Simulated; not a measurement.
# The hydrogen interstitial H_i (antibonding, by N) in GaN (P6_3mc) at charge −1, part 2 of 2

Wanted: the geometry of H_i (antibonding, by N) at charge −1 in GaN (P6_3mc), and the states that it brings. We take a cell of 72 host atoms with 1 H put in.

Plane-wave PAW DFT, r2SCAN; relaxation and single points of a defect supercell at fixed charge in a uniform background.

So far: Set-up; Relaxing the atoms, r2SCAN.

### 3. Single point

Level of this step: plane-wave PAW DFT, r2SCAN; single point of a charged defect supercell on the structure relaxed with r2SCAN; PAW set soft_1.

The relaxed structure is kept and the sampling changed to a 2×2×2 shifted mesh. This run also reports how far each state near the gap is spread.

The sampling is now a 2×2×2 shifted mesh.

Contents of qm1.point/input.yaml:

```yaml
crystal:
  checkpoint: "../qm1.relax.run"
  host: checkpoint
total_charge: -1
basis:
  ecutwfc: 500
  xc_grid: 2
hamiltonian:
  xc: r2scan
  pseudopotentials: { kind: paw, paw: { folder: soft_1 } }
kpoints:
  mp_grid: { grid: [2, 2, 2], shift: [0.5, 0.5, 0.5] }
scf:
  occupations: { method: fermi_dirac, width: 0.01 }
  max_iter: 100
output:
  forces: true
  eigenvalues: true
  charged_corrections:
    epsilon: [5.83, 5.83, 6.02]
    static_epsilon: [10.1, 10.1, 11.19]
    defect_position: [0.614274, 0.561881, 0.405413]
  eigenstates: { localisation: true }
  populations: true
  band_densities: [{ bands: [v1, v1] }, { bands: [c1, c1] }]
  write_density: true
  write_potential: true
  volumetric_format: npy
checkpoint:
  read: "../qm1.relax.run"
  write: "../qm1.point.run"
  compress: false
  write_wavefunctions: false
  write_every: 100000
```

Started as:

```sh
dft run input.yaml --threads 8 --pin off --max-ram 15073MiB --backend cpu --events-out ev --progress --plain --runs-dir out
```

Numbers of over 12 decimals in the logs are rounded to 6 here.

The log of the run:

```text
[...]
crystal.checkpoint: the structure is that of <dir>, a `relax` run, at its step 10: its result, under r2scan at a charge of -1 e; 73 atoms read, 0 with a starting moment; crystal.structure_sha256 for this input is
[...]
Crystal: 73 atoms, lattice volume = 747.338 Å³
Basis set: ecut = 500 eV, 18937 PW (Γ), exchange–correlation on 144×144×150 points (8 copies of the dense FFT grid, shifted against one another)
Bands: 398, of which v1, the nominal top of the filled ones, is band 325 counted from 1 (324 counted from 0)
Symmetry: 1 space group operations
[...]
k-points: 4 of 8 (time reversal used)
[...]
Stability of the state it starts from, as read at its close in the unpolarized treatment: not read negative (Ritz values of 1 − χ₀K, real part plus size of imaginary part, from 1.0 to 1.4, by its mixing steps under no symmetry)
[...]
SCF iter   7: F=-150345.881292 eV  HF=-150345.881292 eV  |F-HF|=3.88e-8  |Δ(HF+E_count)|=   6.48e-8  Δρ=2.56e-6  dr2=4.07e-8  dr2_τ=5.76e-9  ethr=1.54e-11  ⟨swp⟩=7.8  Hψ=9253  notcnv=0
SCF 1 converged in 7 iterations: F = -150345.881292 eV  dr2 = 4.07e-8
[...]
SCF converged after 7 iterations
Free energy (F): -150345.881292 eV
[...]
Internal energy: -150345.881292 eV  (E = F + TS)
E sigma→0 (E₀):  -150345.881292 eV
Fermi energy:    13.469565 eV
[...]
--- Forces (eV/Å), atoms counted from 1 ---
  atom   1  Ga    -0.00406473    -0.00263428    -0.00066512
  atom   2  Ga     0.01151054    -0.00737175     0.00391685
  [... 30 atoms left out ...]
  atom  33  Ga     0.00073843    -0.01545799    -0.00187520
  atom  34  Ga     0.00101527    -0.00351681     0.00546132
  atom  35  N      0.00585359     0.03593926    -0.04529269
  [... 5 atoms left out ...]
  atom  41  Ga    -0.02498406     0.01098400     0.01562801
  [... 1 atom left out ...]
  atom  43  N      0.00863175     0.00996610     0.00927428
  [... 14 atoms left out ...]
  atom  58  Ga     0.00510373    -0.00438571    -0.00140335
  [... 1 atom left out ...]
  atom  60  N     -0.00167885    -0.00540410    -0.02063816
  [... 4 atoms left out ...]
  atom  65  Ga     0.00929401     0.01162420    -0.00186157
  [... 1 atom left out ...]
  atom  67  N     -0.03097935    -0.02458492    -0.05663693
  [... 5 atoms left out ...]
  atom  73  H     -0.00200494     0.00394634     0.00921951
  max |Σ_I F_I| component: 7.05e-3 eV/Å
[...]
F Makov-Payne    = n/a  (the rows are of the electrons' constant alone; dft place-levels tells what screens the charge)
[...]
--- Band table (eV) ---
[...]
[... further k-points left out ...]
--- Löwdin populations: 73 sites ---
  site symbol       q [e]
     0     Ga     12.1345
     1     Ga     12.1311
  [... 30 atoms left out ...]
    32     Ga     12.1528
    33     Ga     12.1307
    34      N      5.8469
  [... 5 atoms left out ...]
    40     Ga     12.1525
  [... 1 atom left out ...]
    42      N      5.8467
  [... 14 atoms left out ...]
    57     Ga     12.1304
  [... 1 atom left out ...]
    59      N      5.8662
  [... 4 atoms left out ...]
    64     Ga     12.1528
  [... 1 atom left out ...]
    66      N      5.8469
  [... 5 atoms left out ...]
    72      H      1.2574
  spilling = 0.001782 (of n_electrons = 650.000000)
--- Band densities, each state counted as filled ---
  window                                       electrons  max residual (eV)  cut levels
  bands: [v1, v1]                               2.000000             3.4e-9           0
  bands: [c1, c1]                               2.000000             1.3e-4           0
```

Elapsed: 94 s, on 8 threads of Arm Neoverse V1, shared host; peak memory 6.8 GiB.

Under r2SCAN at a 2×2×2 shifted mesh the largest force component on this structure is 0.06 eV/Å.

States next to the filling edge at the first k-point, on the run's own zero (eigenstates.tsv). The participation number counts the atoms that a state is spread over, of 73; bands count from 0.

| spin | band | energy (eV) | occupation | participation | largest share on | share |
| --- | --- | --- | --- | --- | --- | --- |
| both | 319 | 10.271 | 2.00 | 40.5 | N28 | 0.05 |
| both | 320 | 10.313 | 2.00 | 47.3 | N36 | 0.04 |
| both | 321 | 10.335 | 2.00 | 45.5 | N20 | 0.04 |
| both | 322 | 10.562 | 2.00 | 49.0 | N67 | 0.03 |
| both | 323 | 10.651 | 2.00 | 41.0 | N44 | 0.05 |
| both | 324 | 12.117 | 2.00 | 6.5 | H73 | 0.36 |
| both | 325 | 15.418 | 0.00 | 68.3 | N16 | 0.02 |
| both | 326 | 16.119 | 0.00 | 67.2 | Ga70 | 0.02 |
| both | 327 | 16.159 | 0.00 | 64.0 | N16 | 0.03 |
| both | 328 | 16.190 | 0.00 | 65.6 | N64 | 0.03 |
| both | 329 | 16.304 | 0.00 | 63.2 | N39 | 0.03 |

Under r2SCAN at the first k-point of a 2×2×2 shifted mesh, the highest filled state is spread over 7 of 73 atoms, and the lowest empty one, 3.30 eV above it, is spread over 68 of 73 atoms.

Valence electrons by atom (Löwdin), nearest atoms first, with the excess over far atoms of the same element, which can also hold differences between inequivalent host sites (the log counts sites from 0):

| atom | distance from the centre (Å) | electrons | excess |
| --- | --- | --- | --- |
| N35 | 1.08 | 5.847 | -0.007 |
| H73 | 1.21 | 1.257 | - |
| Ga33 | 1.74 | 12.153 | 0.020 |
| Ga58 | 1.79 | 12.130 | -0.002 |
| Ga34 | 1.81 | 12.131 | -0.002 |
| N67 | 2.39 | 5.847 | -0.007 |
| N43 | 2.40 | 5.847 | -0.007 |
| Ga65 | 2.68 | 12.153 | 0.020 |

Smooth density of the highest filled band in the ac plane at fractional y = 0.562, through the centre, with atoms of Ga and N within 0.45 Å of it.

Values in Å⁻³, 13 rows by 16 columns, each cell a mean:
```
0.00 0.00 0.00 0.00 0.00 0.00 0.00 0.00 0.00 0.00 0.00 0.00 0.00 0.00 0.00 0.00
0.00 0.00 0.00 0.00 0.00 0.00 0.00 0.00 0.00 0.00 0.00 0.00 0.00 0.00 0.00 0.00
0.00 0.00 0.00 0.00 0.00 0.00 0.00 0.00 0.00 0.00 0.00 0.00 0.00 0.00 0.00 0.00
0.00 0.00 0.00 0.00 0.00 0.00 0.00 0.00 0.00 0.00 0.00 0.00 0.00 0.00 0.00 0.00
0.00 0.00 0.00 0.00 0.00 0.00 0.00 0.00 0.00 0.00 0.00 0.00 0.00 0.00 0.00 0.00
0.00 0.00 0.00 0.00 0.00 0.00 0.00 0.00 0.00 0.00 0.00 0.00 0.00 0.00 0.00 0.00
0.00 0.00 0.00 0.00 0.00 0.00 0.00 0.00 0.00 0.00 0.00 0.00 0.00 0.00 0.00 0.00
0.00 0.00 0.00 0.00 0.00 0.00 0.00 0.00 0.00 0.00 0.00 0.00 0.00 0.00 0.00 0.00
0.00 0.00 0.00 0.00 0.00 0.00 0.00 0.00 0.01 0.05 0.05 0.01 0.00 0.00 0.00 0.00
0.00 0.00 0.00 0.00 0.00 0.00 0.01 0.04 0.01 0.03 0.03 0.01 0.05 0.01 0.00 0.00
0.00 0.01 0.01 0.00 0.00 0.01 0.04 0.14 0.05 0.00 0.00 0.05 0.14 0.04 0.01 0.00
0.00 0.00 0.00 0.00 0.00 0.01 0.03 0.01 0.00 0.00 0.00 0.00 0.01 0.03 0.01 0.00
0.00 0.00 0.00 0.00 0.00 0.00 0.00 0.00 0.00 0.00 0.00 0.00 0.00 0.00 0.00 0.00
```
Columns run along a (9.3 Å), rows up along c (10.1 Å). Atoms in or near the plane, at fractional coordinates: Ga at (0.11, 0.50), N at (0.11, 0.19), Ga at (0.11, 0.00), N at (0.11, 0.69), Ga at (0.44, 0.50), N at (0.43, 0.18), Ga at (0.44, 0.00), N at (0.44, 0.69), Ga at (0.78, 0.50), N at (0.78, 0.18), Ga at (0.78, 0.00), N at (0.78, 0.69).

Smooth density of the lowest empty band in the ac plane at fractional y = 0.562, through the centre, with atoms of Ga and N within 0.45 Å of it.

Ten even steps from '_' (-0.84 × 1e-2 Å⁻³) to '@' (3.55 × 1e-2 Å⁻³), each cell a mean:
```
::::....::::::::::::::....::::::::::::::..::::::::::
::::::::::::::::::::::::::::::::::::::::::::::::::::
::::::::::::::::::::::::::::::::::::::::::::::::::::
::::::::::::::::::::::::::::::::::::::::::::::::::::
::::::::::::::::::::::::::::::::::::::::::::::::::::
::::::::::::::::::::::--::::::::::::::::--::::::::::
::--**##==::::::::::==##**--::::::::::++%%**::::::::
::--%%@@**::::::::::++%%##==::::::::::++%%##--::::::
::::====--::::::::::::==--::::::::::::--==--::::::::
::::::::::::::::::::::::::::::::::::::::::::::::::::
::::::::::::::::::::::::::::::::::::::::::::::::::::
::::..__::::::::::::::____::::::::::::..__..::::::::
::::....::::::::::::::....::::....::::::..::::::::::
::::::::::::::::::::::::::::....::..::::::::::::::::
::::::::::::::::::::::::::::..::::..::::::::::::::::
::::::::::::::::::::::::::::::::::::..::::::::::::::
::::::::::::::::::::::::::::::::::::....::::::::::::
::::::::::::::::::::::::::::::::::....::::::::::::::
::--++**==::::::::::----::::........::::----::::::::
::--**##++::..::..::++**--::..::::..::::++**--::....
..::--==--::::::..::--==--::::::::::::::====::::..::
::::::::::::::::::::::::::::::::::::::::::::::::::::
::::::::::::::::::::::::::::::::::::::::::::::::::::
::::____::::::::::::::....::::::::::::..__..::::::::
```
Columns run along a (9.3 Å), rows up along c (10.1 Å). Atoms in or near the plane, at fractional coordinates: Ga at (0.11, 0.50), N at (0.11, 0.19), Ga at (0.11, 0.00), N at (0.11, 0.69), Ga at (0.44, 0.50), N at (0.43, 0.18), Ga at (0.44, 0.00), N at (0.44, 0.69), Ga at (0.78, 0.50), N at (0.78, 0.18), Ga at (0.78, 0.00), N at (0.78, 0.69).

Electrostatic potential energy in the ac plane at fractional y = 0.562, through the centre, with atoms of Ga and N within 0.45 Å of it. With pseudopotentials it is smooth inside the atoms' cores, unlike the true potential.

Ten even steps from '0' (-30 eV) to '9' (43 eV), each cell a mean:
```
45897455547996455548985555
54454555554554555544544555
55555555555555555555555555
55555555555555555555555555
55555555555555555555555555
55445544455445544555445544
53102544452003544541014544
53001555551002555540003555
54213555554224555553135555
55444555555445555554445555
54675455545764455546764555
46998455547996455558995455
45897455546996455548984555
54554555554554555544544555
55555555555555566555555555
55555555555555555555555555
55555555555555544555555555
55445544455555444455555544
53002554552014544452014544
53001555541003555541003555
54223555553124555553124555
55444556554445555554445565
54675455545664555545754555
46998455547996455558995455
```
Columns run along a (9.3 Å; values clipped at the 3rd and 97th percentile), rows up along c (10.1 Å). Atoms in or near the plane, at fractional coordinates: Ga at (0.11, 0.50), N at (0.11, 0.19), Ga at (0.11, 0.00), N at (0.11, 0.69), Ga at (0.44, 0.50), N at (0.43, 0.18), Ga at (0.44, 0.00), N at (0.44, 0.69), Ga at (0.78, 0.50), N at (0.78, 0.18), Ga at (0.78, 0.00), N at (0.78, 0.69).

From the caveats of place-levels on the r2SCAN run of this state at a 2×2×2 shifted mesh, each cut to its opening words:

- charge −1: its displacements don't fall off away from the defect: farther atoms stand 0.027 Å off the host's places

### 4. Results

* charge: −1
* total moment: none, the run has no spin polarisation
* energy gained in the first finished relaxation of this state as set up: 6.73 eV, from the start as set up
* largest displacement from the places given at the start: 1.21 Å
* neighbours of H73: Ga 1.79, Ga 1.79, Ga 1.79, N 2.23, N 2.24, N 2.24 Å
* correction by place-levels, image charge and alignment (r2SCAN): 0.20 eV
* highest filled state at the first k-point: spread over 7 of 73 atoms
* lowest empty state at the first k-point: 3.30 eV above it, spread over 68 of 73 atoms

**Reading.** At charge −1 the cell relaxes by 6.73 eV from its start (a figure that depends in part on that start) in its first finished relaxation; after the last one (r2SCAN) atoms stand up to 1.21 Å from the places given at the start; at the first k-point the highest filled state is spread over 7 of 73 atoms and the lowest empty one lies 3.30 eV above it. place-levels (r2SCAN) holds charge −1 at 0 μB, and puts (0/−1) at 1.68 eV (no change of the lowest state) above the valence top, with a gap of 2.99 eV. The energy fell by 6.732 eV from the randomly displaced start; against the sites as typed, H73 ends farthest off, by 1.21 Å, once the mean shift is taken out. H73 ends 1.21 Å from where it was put, so the defect's name tells the start alone. Against a neutral run at the same places, place-levels reads the difference in charge as narrow (1.08 Å where it is widest against the cell, wide from 1.39 Å); the carrier so read can be that of either run. What this leaves open: r2SCAN makes the gap too small and tends to spread out bound carriers.

[Logs are printed without paths, hosts, clocks, repeated set-up lines and the standing remarks that a program may print on its own settings, such as how far it seeks lower states.]

[Hosts, paths, dates, database ids (printed as entryN), source tags and the programs' standing remarks are cut or masked in the printed files.]

[A defect's name tells the site on which it was built; relaxed atoms can leave that site.]

[For some hosts the program warned that the k-mesh of the response run may be too coarse for force constants and the static dielectric constant; such warnings are not shown here.]
